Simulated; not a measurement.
# V_Cl (0) in a 48-atom cell of AcClO (P4/nmm), part 2 of 2

Wanted: the geometry of V_Cl at charge 0 in AcClO (P4/nmm), and the states that it brings. We take a cell of 48 host atoms with 1 Cl taken out.

Plane-wave PAW DFT, PBEsol and HSE06; relaxation and single points of a defect supercell.

So far. Step 3 (Single point): Under PBEsol at one point at (¼, ¼, ¼), the highest filled state is spin up, spread over 15 of 47 atoms, and the lowest empty one, 0.97 eV above it, is spin down, spread over 15 of 47 atoms.

## Step 4: Single point, HSE06

Exact exchange opens the gap and lessens the self-interaction that spreads bound carriers; this run is a single point, since a relaxation would cost many times more. This run also reports how far each state near the gap is spread, and the spin density at the nuclei.

File q0_M1.hyb/input.yaml:

```yaml
crystal:
  checkpoint: "../q0_M1.relax.run"
  host: checkpoint
basis:
  ecutwfc: 420
  xc_grid: 2
hamiltonian:
  xc: hse06
  pseudopotentials:
    kind: paw
    paw: { Cl: "soft_1/Cl.paw", O: "soft_1/O.paw" }
kpoints:
  mp_grid: { grid: [1, 1, 1], shift: [0.25, 0.25, 0.25] }
magnetization:
  spin_polarized: true
  initial_magnetization: 1
  spin_locking: { lock_magnetization: hard }
scf:
  occupations: { method: fixed }
  max_iter: 80
output:
  forces: true
  charged_corrections:
    epsilon: [4.22, 4.22, 4.09]
    static_epsilon: [15.22, 15.22, 10.58]
    defect_position: [0.25, 0.5, 0.315731]
  eigenvalues: true
  eigenstates: { localisation: true }
  populations: true
  efg: {}
  write_density: true
  write_potential: true
  volumetric_format: npy
checkpoint:
  read: "../q0_M1.relax.run"
  write: "../q0_M1.hyb.run"
  compress: false
  write_wavefunctions: false
  write_every: 100000
```

The run is started by

```bash
> dft run input.yaml --threads 4 --pin off --max-ram 17899MiB --backend cpu --events-out ev --progress --plain --runs-dir out
```

Wall time 30 min (4 threads of Arm Neoverse V1, shared host); peak memory 9.7 GiB.

Under HSE06 at one point at (¼, ¼, ¼) the largest force component on this structure is 0.06 eV/Å.

Under HSE06 at one point at (¼, ¼, ¼), the highest filled state is spin up, spread over 14 of 47 atoms, and the lowest empty one, 1.47 eV above it, is spin down, spread over 15 of 47 atoms.

The largest moments in the atoms' spheres: Ac1 0.01, Ac24 0.01, Ac13 0.01, Ac36 0.01, Ac14 0.01, Cl4 0.01 μB.

Isotropic hyperfine couplings from the contact spin densities (Fermi contact term with core polarisation, no dipolar part), the largest:

```csv
atom,isotope,distance from the centre (Å),contact spin density (e/Å³),A (MHz)
Ac24,227Ac,3.26,2.90,250.9
Ac13,227Ac,3.25,2.90,250.9
Ac1,227Ac,3.26,2.75,237.9
Ac36,227Ac,3.26,2.74,237.6
Ac14,227Ac,3.16,2.41,208.4
```

Spin density in the ac plane at fractional y = 0.500, through the centre, with atoms of Ac and O and Cl within 0.45 Å of it.

Ten even steps from '_' (-0.01 × 1e-2 e/Å³) to '@' (4.08 × 1e-2 e/Å³), each cell a mean:
```
________________________________________________
________________________________________________
________________________________________________
________________________________________________
________________________________________________
________________________________________________
________________________________________________
________________________________________________
________________________________________________
________________________________________________
________________________________________________
..____________________..::..__________________::
::..______......______::..______________________
____..::----==--::..____________________________
..::--++**######**==--..________________________
::==**##@@@@@@@@%%##++--..______________________
::--++##%%@@@@@@%%**==--..______________________
..::--++##%%%%##**==--..________________________
__..::--==****++==::..__________________________
______..::----::..______________________________
________________________________________________
________________________________________________
____________::__________________________________
__________..::..________________________________
```
Columns run along a (8.4 Å), rows up along c (14.1 Å). Atoms in or near the plane, at fractional coordinates: Ac at (0.25, 0.09), O at (0.00, 0.00), Ac at (0.25, 0.59), Cl at (0.25, 0.82), O at (0.00, 0.50), Ac at (0.75, 0.09), Cl at (0.75, 0.32), O at (0.50, 0.00), Ac at (0.75, 0.59), Cl at (0.75, 0.82), O at (0.50, 0.50).

## Step 5: Outcome

| Item | Value |
| --- | --- |
| charge | 0 |
| total moment | 1.00 μB, locked in the input |
| energy gained in the first finished relaxation of this state as set up | 0.47 eV, from the randomly displaced start |
| largest displacement from the ideal sites (PBEsol) | 0.04 Å |
| atoms nearest to the centre (PBEsol) | Ac 3.16, Ac 3.25, Ac 3.26, Ac 3.26, Ac 3.26, O 3.33, O 3.33, O 3.33, O 3.33 Å |
| highest filled state at the first k-point (PBEsol, one point at (¼, ¼, ¼)) | spin up, spread over 15 of 47 atoms |
| lowest empty state at the first k-point (PBEsol, one point at (¼, ¼, ¼)) | 0.97 eV above it, spin down, spread over 15 of 47 atoms |
| largest moment in an atom's sphere (PBEsol, one point at (¼, ¼, ¼)) | 0.01 μB on Ac13, 3.2 Å from the centre; 4 others come within a tenth of that |
| largest contact hyperfine coupling (PBEsol, one point at (¼, ¼, ¼)) | 278 MHz (227Ac, Ac13) |
| highest filled state at the first k-point (HSE06, one point at (¼, ¼, ¼)) | spin up, spread over 14 of 47 atoms |
| lowest empty state at the first k-point (HSE06, one point at (¼, ¼, ¼)) | 1.47 eV above it, spin down, spread over 15 of 47 atoms |
| largest moment in an atom's sphere (HSE06, one point at (¼, ¼, ¼)) | 0.01 μB on Ac1, 3.3 Å from the centre; 6 others come within a tenth of that |
| largest contact hyperfine coupling (HSE06, one point at (¼, ¼, ¼)) | 251 MHz (227Ac, Ac24) |

What this shows: At charge 0 the cell relaxes by 0.47 eV from its start (a figure that depends in part on that start) in its first finished relaxation; after the last one (PBEsol) atoms stand up to 0.04 Å from the ideal sites; at the first k-point (PBEsol, one point at (¼, ¼, ¼)) the highest filled state is spread over 15 of 47 atoms and the lowest empty one lies 0.97 eV above it. The energy fell by 0.475 eV from the randomly displaced start; against the sites as typed, Cl27 ends farthest off, by 0.04 Å, once the mean shift is taken out. Limits (PBEsol results): one k-point off the zone centre stands for the whole zone; the images are only 8.4 Å apart; PBEsol makes the gap too small and tends to spread out bound carriers; spin–orbit coupling, which can matter with heavy atoms, is left out.

[Logs are printed without paths, hosts, clocks, repeated set-up lines and the standing remarks that a program may print on its own settings, such as how far it seeks lower states.]

[Hosts, paths, dates, database ids (printed as entryN), source tags and the programs' standing remarks are cut or masked in the printed files.]

[A defect's name tells the site on which it was built; relaxed atoms can leave that site.]

[For some hosts the program warned that the k-mesh of the response run may be too coarse for force constants and the static dielectric constant; such warnings are not shown here.]
